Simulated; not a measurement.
**SrTl2O4 (Pnma) as a reference phase**

Wanted: SrTl2O4 (Pnma) at rest, in the settings of the defect cells.

Main program and level: unnamed code; plane-wave PAW DFT, PBEsol; relaxation of a reference phase for chemical potentials; PAW set soft_1.

### 1. The starting structure

It takes space group Pnma (No. 62, orthorhombic). Conventional cell: a = 10.092 Å, b = 3.431 Å, c = 11.788 Å, α = 90.00°, β = 90.00°, γ = 90.00°. Nearest to Sr lie 8 O at 2.58 to 2.81 Å. Nearest to Tl lie 6 O at 2.25 to 2.36 Å. Tl has 6 O at 2.17 to 2.41 Å nearest. O has 3 Tl at 2.17 to 2.41 Å and 2 Sr at 2.58 Å nearest. Nearest to O lie 3 Tl at 2.23 to 2.25 Å and 2 Sr at 2.80 to 2.81 Å. O has 3 Tl at 2.29 to 2.36 Å and 2 Sr at 2.59 Å nearest. Farther neighbours and most contacts between anions are not listed.

### 2. Reference phase

Cell and atoms are relaxed together, until forces and stress fall under their thresholds.

The input, pbesol/input.yaml:

```yaml
crystal:
  lattice:
    - [10.0916768, 0.0, 0.0]
    - [0.0, 3.4310056, 0.0]
    - [0.0, 0.0, 11.7880016]
  atoms:
    - { symbol: Sr, position: [0.74544989, 0.25, 0.84804742] }
    - { symbol: Sr, position: [0.25455011, 0.75, 0.15195258] }
    - { symbol: Sr, position: [0.24544989, 0.25, 0.65195258] }
    - { symbol: Sr, position: [0.75455011, 0.75, 0.34804742] }
    - { symbol: Tl, position: [0.08004283, 0.25, 0.39220508] }
    - { symbol: Tl, position: [0.91995717, 0.75, 0.60779492] }
    - { symbol: Tl, position: [0.58004283, 0.25, 0.10779492] }
    - { symbol: Tl, position: [0.41995717, 0.75, 0.89220508] }
    - { symbol: Tl, position: [0.07561117, 0.25, 0.89040944] }
    - { symbol: Tl, position: [0.92438883, 0.75, 0.10959056] }
    - { symbol: Tl, position: [0.57561117, 0.25, 0.60959056] }
    - { symbol: Tl, position: [0.42438883, 0.75, 0.39040944] }
    - { symbol: O, position: [0.08685918, 0.25, 0.07420161] }
    - { symbol: O, position: [0.91314082, 0.75, 0.92579839] }
    - { symbol: O, position: [0.58685918, 0.25, 0.42579839] }
    - { symbol: O, position: [0.41314082, 0.75, 0.57420161] }
    - { symbol: O, position: [0.97918666, 0.25, 0.72056758] }
    - { symbol: O, position: [0.02081334, 0.75, 0.27943242] }
    - { symbol: O, position: [0.47918666, 0.25, 0.77943242] }
    - { symbol: O, position: [0.52081334, 0.75, 0.22056758] }
    - { symbol: O, position: [0.37510556, 0.25, 0.02395404] }
    - { symbol: O, position: [0.62489444, 0.75, 0.97604596] }
    - { symbol: O, position: [0.87510556, 0.25, 0.47604596] }
    - { symbol: O, position: [0.12489444, 0.75, 0.52395404] }
    - { symbol: O, position: [0.21031005, 0.75, 0.8210373] }
    - { symbol: O, position: [0.78968995, 0.25, 0.1789627] }
    - { symbol: O, position: [0.71031005, 0.75, 0.6789627] }
    - { symbol: O, position: [0.28968995, 0.25, 0.3210373] }
basis:
  ecutwfc: 420
  xc_grid: 2
hamiltonian:
  xc: pbesol
  pseudopotentials: { kind: paw, paw: { folder: soft_1 }, xc_functional: pbe }
kpoints:
  mp_grid: { grid: [4, 11, 4] }
scf:
  occupations: { method: fermi_dirac, width: 0.05 }
  max_iter: 150
output:
  forces: true
  stress: true
relax:
  f_tol: 0.01
  max_steps: 60
  cell: {}
checkpoint:
  write: "../pbesol.run"
  compress: false
  write_wavefunctions: false
  write_every: 100000
```

Started as:

```sh
dft run input.yaml --threads 4 --pin off --max-ram 7536MiB --backend cpu --events-out ev --progress --plain --runs-dir out
```

Numbers of over 12 decimals in the logs are rounded to 6 here.

Output:

```text
[... repeated set-up lines and file paths are left out, and long positions are rounded to six places ...]
Engine: dft, aarch64-unknown-linux-gnu
Pseudopotentials: kind: paw
Pseudopotential: Sr, paw, valence charge 10, recommended cutoff 420 eV (normal), soft_1/Sr.paw
Pseudopotential: Tl, paw, valence charge 13, recommended cutoff 420 eV (normal), soft_1/Tl.paw
Pseudopotential: O, paw, valence charge 6, recommended cutoff 420 eV (normal), soft_1/O.paw
Functional definition: PBEsol
  exchange = pbesol_x
  correlation = pbesol_c
Crystal: 28 atoms, lattice volume = 408.155 Å³
Basis set: ecut = 420 eV, 8001 PW (Γ), exchange–correlation on 144×48×160 points (8 copies of the dense FFT grid, shifted against one another)
Bands: 148, of which v1, the nominal top of the filled ones, is band 120 counted from 1 (119 counted from 0)
Symmetry: 8 space group operations
Space group: Pnma (ITA 62), of the structure as read, at distance tolerance 7.4e-5 Å
k-points: 54 of 176
Non-local potential: Sr, projectors of the file, l = 0: 3, l = 1: 2, l = 2: 2
Non-local potential: Tl, projectors of the file, l = 0: 2, l = 1: 2, l = 2: 2, l = 3: 1
Non-local potential: O, projectors of the file, l = 0: 2, l = 1: 2, l = 2: 1
PAW form: soft (Blöchl's): semilocal exchange-correlation on the pseudo side does not see the compensation charge
PAW frozen core: Sr, regenerated for the run's functional, and the local potential with it (the file was generated under x = pbe(κ = 0.804, μ = 0.219515), c = pbe(β = 0.066725))
PAW frozen core: Tl, regenerated for the run's functional, and the local potential with it (the file was generated under x = pbe(κ = 0.804, μ = 0.219515), c = pbe(β = 0.066725))
PAW frozen core: O, regenerated for the run's functional, and the local potential with it (the file was generated under x = pbe(κ = 0.804, μ = 0.219515), c = pbe(β = 0.066725))
PAW one-centre angular grid: Sr, 110 points (default); XC on 64 Gauss nodes
PAW one-centre angular grid: Tl, 590 points (default); XC on 64 Gauss nodes
PAW one-centre angular grid: O, 110 points (default); XC on 64 Gauss nodes
Initial density: superposition of atomic densities (chi_scale 0.1, normalization cell, long waves kept (reshape's long-wave potential 0.01 eV rms))
Initial wavefunctions: pseudopotential atomic-orbital guess
Functional: x = pbesol(κ = 0.804, μ = 0.123457), c = pbesol(β = 0.046)
SCF iter   1: F=—  HF=-113328.931117 eV  |F-HF|=—  |Δ(HF+E_count)|=         —  Δρ=7.96e-2  dr2=2.49e1  ethr=3.10e-3  ⟨swp⟩=8.3  Hψ=41244  notcnv=0  defer=372
preconditioner: auto → Resta (q_TF=auto, 2.497 Å⁻¹)  ε∞=5.3  [insulator: Δε(μ)=0.249 eV  Ē_g=13.536 eV  σ=0.050 eV  W_gap=0.65  n_scr=114 (ndim 8)  ℏωp=28.0 eV  f_vac=0.000  D(μ)=0.62/eV (n_scr^D=0)  ε∞_Penn≈5.3]
SCF iter   2: F=—  HF=-113323.224811 eV  |F-HF|=—  |Δ(HF+E_count)|=    5.71e0  Δρ=2.75e-2  dr2=4.47e0  ethr=3.10e-3  ⟨swp⟩=2.7  Hψ=14901  notcnv=0  defer=1094
SCF iter   3: F=—  HF=-113321.933533 eV  |F-HF|=—  |Δ(HF+E_count)|=    1.29e0  Δρ=8.00e-3  dr2=5.51e-1  ethr=1.86e-3  ⟨swp⟩=2.8  Hψ=12803  notcnv=0  defer=1094
SCF iter   4: F=—  HF=-113321.786821 eV  |F-HF|=—  |Δ(HF+E_count)|=   1.47e-1  Δρ=1.98e-3  dr2=1.86e-2  ethr=2.30e-4  ⟨swp⟩=2.9  Hψ=13887  notcnv=0  defer=1094
SCF iter   5: F=—  HF=-113321.788830 eV  |F-HF|=—  |Δ(HF+E_count)|=   2.01e-3  Δρ=4.21e-4  dr2=8.49e-4  ethr=7.73e-6  ⟨swp⟩=2.3  Hψ=14233  notcnv=0  defer=1084
SCF iter   6: F=—  HF=-113321.789285 eV  |F-HF|=—  |Δ(HF+E_count)|=   4.56e-4  Δρ=1.27e-4  dr2=8.69e-5  ethr=3.54e-7  ⟨swp⟩=2.0  Hψ=11585  notcnv=0  defer=1084
SCF iter   7: F=—  HF=-113321.789174 eV  |F-HF|=—  |Δ(HF+E_count)|=   1.11e-4  Δρ=3.08e-5  dr2=4.23e-6  ethr=3.62e-8  ⟨swp⟩=2.0  Hψ=12049  notcnv=0  defer=1084
SCF iter   8: F=—  HF=-113321.789175 eV  |F-HF|=—  |Δ(HF+E_count)|=   1.12e-6  Δρ=9.81e-6  dr2=3.17e-7  ethr=1.76e-9  ⟨swp⟩=2.0  Hψ=12908  notcnv=0  defer=1084
SCF iter   9: F=-113321.789175 eV  HF=-113321.789175 eV  |F-HF|=2.18e-10  |Δ(HF+E_count)|=   4.18e-8  Δρ=2.35e-6  dr2=2.01e-8  ethr=4.17e-11  ⟨swp⟩=4.3  Hψ=27679  notcnv=0
SCF 1 converged in 9 iterations: F = -113321.789175 eV  dr2 = 2.01e-8
  greatest PAW one-centre occupation: 0.986 electrons in one spin orbital (limit 2), on the Sr atom at site 3 (counted from 0), in its partial waves of l = 0
relax step   1: F+E_penalty+E_count = -113321.78917531 eV  Δ(F+E_penalty+E_count) = +0.000e0 eV  max|allowed force component| = 7.474e-2 eV/Å  Δτ_max = 0.0000 Å  P = -1.273 GPa  Ω = 408.155 Å³  (9 SCF iters, dr2 threshold 1.00e-7 eV, accepted)
[... the SCF cycles and remarks between the steps are left out from here to the last step ...]
relax step   2: F+E_penalty+E_count = -113321.78819967 eV  Δ(F+E_penalty+E_count) = +9.756e-4 eV  max|allowed force component| = 1.668e-1 eV/Å  Δτ_max = 0.0373 Å  P = +1.394 GPa  Ω = 397.851 Å³  energy of the carried Pulay correction = +1.994e-2 eV  (6 SCF iters, dr2 threshold 2.80e-6 eV, rejected (line search))
relax step   3: F+E_penalty+E_count = -113321.82555502 eV  Δ(F+E_penalty+E_count) = -3.638e-2 eV  max|allowed force component| = 2.121e-2 eV/Å  Δτ_max = 0.0163 Å  P = -0.023 GPa  Ω = 403.284 Å³  energy of the carried Pulay correction = +9.364e-3 eV  (9 SCF iters, accepted)
relax step   4: F+E_penalty+E_count = -113321.82619508 eV  Δ(F+E_penalty+E_count) = -6.401e-4 eV  max|allowed force component| = 1.393e-2 eV/Å  Δτ_max = 0.0025 Å  P = +0.009 GPa  Ω = 403.117 Å³  energy of the carried Pulay correction = +9.688e-3 eV  (6 SCF iters, dr2 threshold 2.81e-8 eV, accepted)
relax step   5: F+E_penalty+E_count = -113321.82661680 eV  Δ(F+E_penalty+E_count) = -4.217e-4 eV  max|allowed force component| = 4.596e-3 eV/Å  Δτ_max = 0.0069 Å  P = -0.008 GPa  Ω = 403.057 Å³  energy of the carried Pulay correction = +9.803e-3 eV  (6 SCF iters, dr2 threshold 1.21e-8 eV, accepted)
relax step   6: F+E_penalty+E_count = -113321.81737551 eV  Δ(F+E_penalty+E_count) = +9.241e-3 eV  max|allowed force component| = 4.531e-3 eV/Å  Δτ_max = 0.0000 Å  P = -0.049 GPa  Ω = 403.057 Å³  stress off target by 6.02e-2 GPa  SCF on the basis re-selected at this cell (its energy is not comparable with the rows above)  (8 SCF iters)
relax step   7: F+E_penalty+E_count = -113321.81776703 eV  Δ(F+E_penalty+E_count) = -3.915e-4 eV  max|allowed force component| = 1.027e-3 eV/Å  Δτ_max = 0.0010 Å  P = +0.003 GPa  Ω = 402.879 Å³  energy of the carried Pulay correction = +3.512e-4 eV  (6 SCF iters, dr2 threshold 9.05e-9 eV, accepted)
iter 1 solved again at ethr=5.75e-7 eV; its pass at ethr=3.10e-3 eV (dr2=1.38e-3 eV) is discarded
SCF iter   1: F=—  HF=-113321.817505 eV  |F-HF|=—  |Δ(HF+E_count)|=         —  Δρ=3.23e-6  dr2=1.10e-8  ethr=5.75e-7  ⟨swp⟩=4.3  Hψ=63957  notcnv=0
eigensolver tolerance schedule: the retry pair's looser diagonalisation over-reported the residual by 125151.93 of it (diagonalisation noise at an unbounded share of the residual, at the tolerance the schedule requests for it); [...]
SCF iter   2: F=—  HF=-113321.817453 eV  |F-HF|=—  |Δ(HF+E_count)|=   5.18e-5  Δρ=1.71e-6  dr2=3.26e-9  ethr=4.59e-12  ⟨swp⟩=5.0  Hψ=28441  notcnv=0
SCF iter   3: F=—  HF=-113321.817453 eV  |F-HF|=—  |Δ(HF+E_count)|=  5.53e-10  Δρ=1.00e-6  dr2=9.88e-10  ethr=1.36e-12  ⟨swp⟩=2.1  Hψ=14012  notcnv=0
iter 4 did not close the SCF: its close was put off for the readings that it lacked (scf_convergence_deferred on its scf_iter line)
SCF iter   4: F=-113321.817453 eV  HF=-113321.817453 eV  |F-HF|=2.91e-11  |Δ(HF+E_count)|=  5.24e-10  Δρ=1.07e-7  dr2=2.17e-11  ethr=1.00e-12  ⟨swp⟩=2.0  Hψ=14237  notcnv=0
iter 5 did not close the SCF: its close was put off for the readings that it lacked (scf_convergence_deferred on its scf_iter line)
SCF iter   5: F=-113321.817453 eV  HF=-113321.817453 eV  |F-HF|=5.82e-11  |Δ(HF+E_count)|=  5.82e-11  Δρ=1.64e-8  dr2=1.71e-12  ethr=1.00e-12  ⟨swp⟩=1.0  Hψ=7972  notcnv=0
iter 6 did not close the SCF: its close was put off for the readings that it lacked (scf_convergence_deferred on its scf_iter line)
SCF iter   6: F=-113321.817453 eV  HF=-113321.817453 eV  |F-HF|=4.37e-11  |Δ(HF+E_count)|=  2.91e-11  Δρ=7.39e-9  dr2=2.22e-13  ethr=1.00e-12  ⟨swp⟩=1.0  Hψ=7972  notcnv=0
iter 7 did not close the SCF: its close was put off for the readings that it lacked (scf_convergence_deferred on its scf_iter line)
SCF iter   7: F=-113321.817453 eV  HF=-113321.817453 eV  |F-HF|=2.91e-11  |Δ(HF+E_count)|=  1.46e-11  Δρ=3.04e-9  dr2=1.74e-14  ethr=1.00e-12  ⟨swp⟩=1.0  Hψ=7972  notcnv=0
SCF iter   8: F=-113321.817453 eV  HF=-113321.817453 eV  |F-HF|=0.00e0  |Δ(HF+E_count)|=  1.46e-11  Δρ=1.00e-9  dr2=1.85e-15  ethr=1.00e-12  ⟨swp⟩=1.0  Hψ=16180  notcnv=0
SCF 8 converged in 8 iterations: F = -113321.817453 eV  dr2 = 1.85e-15
relax step   8: F+E_penalty+E_count = -113321.81745348 eV  Δ(F+E_penalty+E_count) = +3.136e-4 eV  max|allowed force component| = 1.022e-3 eV/Å  Δτ_max = 0.0000 Å  P = +0.003 GPa  Ω = 402.879 Å³  stress off target by 4.48e-3 GPa  SCF on the basis re-selected at this cell (its energy is not comparable with the rows above)  (8 SCF iters)
basis re-selected at this cell: Δ(F+E_penalty+E_count) = +3.136e-4 eV, ΔP = -0.001 GPa vs the last step (what re-selecting the basis moved, of the pressure what is left beyond the Pulay correction that the steps carried, after the strain that the cell walked [...]
SCF converged after 8 iterations
Free energy (F): -113321.817453 eV
Harris-Foulkes:  -113321.817453 eV  (|F-HF|=0.00e0)
Internal energy: -113321.814644 eV  (E = F + TS)
E sigma→0 (E₀):  -113321.816049 eV
Entropy (-TS):   -0.002809 eV (-0.100 meV/atom)
Fermi energy:    9.448429 eV
--- Per-component energies (eV) ---
  E_band       = 120.911513
  E_kinetic    = 5771.808191
  E_local      = -12952.168926  (includes V_loc(G=0)·N_el)
  E_nonlocal   = 4339.178917
  E_hartree    = 4428.895938
  E_xc         = -3264.465337
  E_vxc        = -3020.391479  (∫ρ·V_xc dr)
  E_paw        = -93438.964215  (= ΣΔE_a)
  E_vpaw       = -2875.318511  (= ΣTr[D̂ρ^β])
  E_aug_tail   = 0.011443  (compensation charges beyond the density's cutoff)
  E_ewald      = -18207.519315
  E_core_change = 1.408660  (= ΣΔE_core)
  E_smearing   = -0.002809  (= −TS)
  E_closure    = 0.000000  (closes the sum)
  Σ components = -113321.817453   (vs F -113321.817453, Δ=0.00e0)
--- Forces (eV/Å), atoms counted from 1 ---
  atom   1  Sr     0.00023620     0.00000000     0.00079029
  atom   2  Sr    -0.00023620     0.00000000    -0.00079029
  atom   3  Sr     0.00023620     0.00000000    -0.00079029
  atom   4  Sr    -0.00023620     0.00000000     0.00079029
  atom   5  Tl    -0.00029143     0.00000000     0.00081439
  atom   6  Tl     0.00029143     0.00000000    -0.00081439
  atom   7  Tl    -0.00029143     0.00000000    -0.00081439
  atom   8  Tl     0.00029143     0.00000000     0.00081439
  atom   9  Tl    -0.00038383     0.00000000     0.00048239
  atom  10  Tl     0.00038383     0.00000000    -0.00048239
  atom  11  Tl    -0.00038383     0.00000000    -0.00048239
  atom  12  Tl     0.00038383     0.00000000     0.00048239
  atom  13  O      0.00053600     0.00000000     0.00102194
  atom  14  O     -0.00053600    -0.00000000    -0.00102194
  atom  15  O      0.00053600    -0.00000000    -0.00102194
  atom  16  O     -0.00053600     0.00000000     0.00102194
  atom  17  O     -0.00073516     0.00000000     0.00019450
  atom  18  O      0.00073516     0.00000000    -0.00019450
  atom  19  O     -0.00073516     0.00000000    -0.00019450
  atom  20  O      0.00073516     0.00000000     0.00019450
  atom  21  O     -0.00014693     0.00000000    -0.00054984
  atom  22  O      0.00014693     0.00000000     0.00054984
  atom  23  O     -0.00014693     0.00000000     0.00054984
  atom  24  O      0.00014693     0.00000000    -0.00054984
  atom  25  O      0.00082784     0.00000000    -0.00068837
  atom  26  O     -0.00082784     0.00000000     0.00068837
  atom  27  O      0.00082784     0.00000000     0.00068837
  atom  28  O     -0.00082784     0.00000000    -0.00068837
  max |Σ_I F_I| component: 4.34e-19 eV/Å
--- Stress (GPa, compression-positive) ---
        0.000946       0.000000       0.000000
        0.000000       0.002499       0.000000
        0.000000       0.000000       0.004483
  P = ⅓ Tr σ = 0.0026 GPa (0.026 kbar)
--- Relaxed structure (6 steps of the walk, 5 accepted, 2 SCFs on fresh bases) ---
  F+E_penalty+E_count = -113321.81745348 eV   max|allowed force component| = 1.022e-3 eV/Å   (the final SCF, on the basis selected at the relaxed cell)
  cell:  # Å, volume = 402.8785 Å³
    - [10.018845, 0.0, 0.0]
    - [0.0, 3.421767, 0.0]
    - [0.0, 0.0, 11.751845]
  atoms:
    - { symbol: Sr, position: [0.745822, 0.25, 0.848170] }
    - { symbol: Sr, position: [0.254178, 0.750000, 0.151830] }
    - { symbol: Sr, position: [0.245822, 0.25, 0.651830] }
    - { symbol: Sr, position: [0.754178, 0.750000, 0.348170] }
    - { symbol: Tl, position: [0.079342, 0.25, 0.392095] }
    - { symbol: Tl, position: [0.920658, 0.750000, 0.607905] }
    - { symbol: Tl, position: [0.579342, 0.25, 0.107905] }
    - { symbol: Tl, position: [0.420658, 0.750000, 0.892095] }
    - { symbol: Tl, position: [0.076963, 0.25, 0.890870] }
    - { symbol: Tl, position: [0.923037, 0.750000, 0.109130] }
    - { symbol: Tl, position: [0.576963, 0.25, 0.609130] }
    - { symbol: Tl, position: [0.423037, 0.750000, 0.390870] }
    - { symbol: O, position: [0.086757, 0.25, 0.075307] }
    - { symbol: O, position: [0.913243, 0.750000, 0.924693] }
    - { symbol: O, position: [0.586757, 0.25, 0.424693] }
    - { symbol: O, position: [0.413243, 0.750000, 0.575307] }
    - { symbol: O, position: [0.980465, 0.25, 0.720288] }
    - { symbol: O, position: [0.019535, 0.750000, 0.279712] }
    - { symbol: O, position: [0.480465, 0.25, 0.779712] }
    - { symbol: O, position: [0.519535, 0.750000, 0.220288] }
    - { symbol: O, position: [0.373394, 0.25, 0.023856] }
    - { symbol: O, position: [0.626606, 0.750000, 0.976144] }
    - { symbol: O, position: [0.873394, 0.25, 0.476144] }
    - { symbol: O, position: [0.126606, 0.750000, 0.523856] }
    - { symbol: O, position: [0.210757, 0.750000, 0.819560] }
    - { symbol: O, position: [0.789243, 0.25, 0.180440] }
    - { symbol: O, position: [0.710757, 0.750000, 0.680440] }
    - { symbol: O, position: [0.289243, 0.25, 0.319560] }
```

Elapsed: 6.7 min, on 4 threads of Arm Neoverse V2, shared host; peak memory 2.8 GiB.

The steps of the relaxation:

| step | energy less that of the first step (eV) | largest force component (eV/Å) | pressure (GPa) | volume (Å³) |
| --- | --- | --- | --- | --- |
| 1 | 0.0000 | 0.0747 | -1.27 | 408.15 |
| 2 | 0.0010 | 0.1668 | 1.39 | 397.85 |
| 3 | -0.0364 | 0.0212 | -0.02 | 403.28 |
| 4 | -0.0370 | 0.0139 | 0.01 | 403.12 |
| 5 | -0.0374 | 0.0046 | -0.01 | 403.06 |
| 6 | -0.0282 | 0.0045 | -0.05 | 403.06 |
| 7 | -0.0286 | 0.0010 | 0.00 | 402.88 |
| 8* | -0.0283 | 0.0010 | 0.00 | 402.88 |

Relaxation steps marked * repeat the geometry before them on a plane-wave basis chosen anew for their cell, so energy and pressure can jump there. The log counts 2 steps on a newly chosen plane-wave basis, not all of them marked here; energy and pressure can jump at such steps. Relaxation step 2 was tried and not accepted.

Forces are held to the 8 operations that the run works with; a distortion that breaks them can't arise in this run.

| conventional cell, symmetrised | before | after | change |
| --- | --- | --- | --- |
| a (Å) | 10.092 | 10.019 | -0.7 % |
| b (Å) | 3.431 | 3.422 | -0.3 % |
| c (Å) | 11.788 | 11.752 | -0.3 % |
| volume (Å³/atom) | 14.58 | 14.39 | -1.3 % |

The atoms that moved most (Å, as changes of fractional coordinates times the final cell):

| atom | dx | dy | dz | length |
| --- | --- | --- | --- | --- |
| O26 | -0.004 | 0.000 | 0.017 | 0.018 |
| O28 | -0.004 | 0.000 | -0.017 | 0.018 |
| O27 | 0.004 | 0.000 | 0.017 | 0.018 |
| O25 | 0.004 | 0.000 | -0.017 | 0.018 |
| O23 | -0.017 | 0.000 | 0.001 | 0.017 |
| O21 | -0.017 | 0.000 | -0.001 | 0.017 |
| O24 | 0.017 | 0.000 | -0.001 | 0.017 |
| O22 | 0.017 | 0.000 | 0.001 | 0.017 |

The relaxed structure:

```
Sr Tl O
1.0
    10.01884    0.00000    0.00000
     0.00000    3.42177    0.00000
     0.00000    0.00000   11.75184
Sr Tl O
4 8 16
Direct
  0.74582 0.25000 0.84817
  0.25418 0.75000 0.15183
  0.24582 0.25000 0.65183
  0.75418 0.75000 0.34817
  0.07934 0.25000 0.39209
  0.92066 0.75000 0.60791
  0.57934 0.25000 0.10791
  0.42066 0.75000 0.89209
  0.07696 0.25000 0.89087
  0.92304 0.75000 0.10913
  0.57696 0.25000 0.60913
  0.42304 0.75000 0.39087
  0.08676 0.25000 0.07531
  0.91324 0.75000 0.92469
  0.58676 0.25000 0.42469
  0.41324 0.75000 0.57531
  0.98046 0.25000 0.72029
  0.01954 0.75000 0.27971
  0.48046 0.25000 0.77971
  0.51954 0.75000 0.22029
  0.37339 0.25000 0.02386
  0.62661 0.75000 0.97614
  0.87339 0.25000 0.47614
  0.12661 0.75000 0.52386
  0.21076 0.75000 0.81956
  0.78924 0.25000 0.18044
  0.71076 0.75000 0.68044
  0.28924 0.25000 0.31956
```

This step gave:

```yaml
energy_per_atom_on_the_program_s_zero: -4047.2077 eV
```

The relaxation ends with a largest force component of 0.0010 eV/Å and a pressure of 0.00 GPa.

### 3. Outcome

```json
{"formation energy from Sr (fcc), Tl (hcp) and O (O2 molecule)": "-1.387 eV/atom", "volume per atom, start and end": "14.58 and 14.39 Å³", "cell vectors at the end, lengths": "10.019, 3.422, 11.752 Å"}
```

In words: The cell shrank by 1.3 % in volume. From the first step to the last the energy fell by 0.028 eV, across changes of basis, and the largest move was 0.018 Å (O26 and 3 other atoms alike). The energy per atom is on the program's own zero and has a meaning only in differences between runs alike.

[Logs are printed without paths, hosts, clocks, repeated set-up lines and the standing remarks that a program may print on its own settings, such as how far it seeks lower states.]

[Elemental Th, Pa, Ac and Ra were run at their measured lattice, without relaxation.]

[Hosts, paths, dates, database ids (printed as entryN), source tags and the programs' standing remarks are cut or masked in the printed files.]
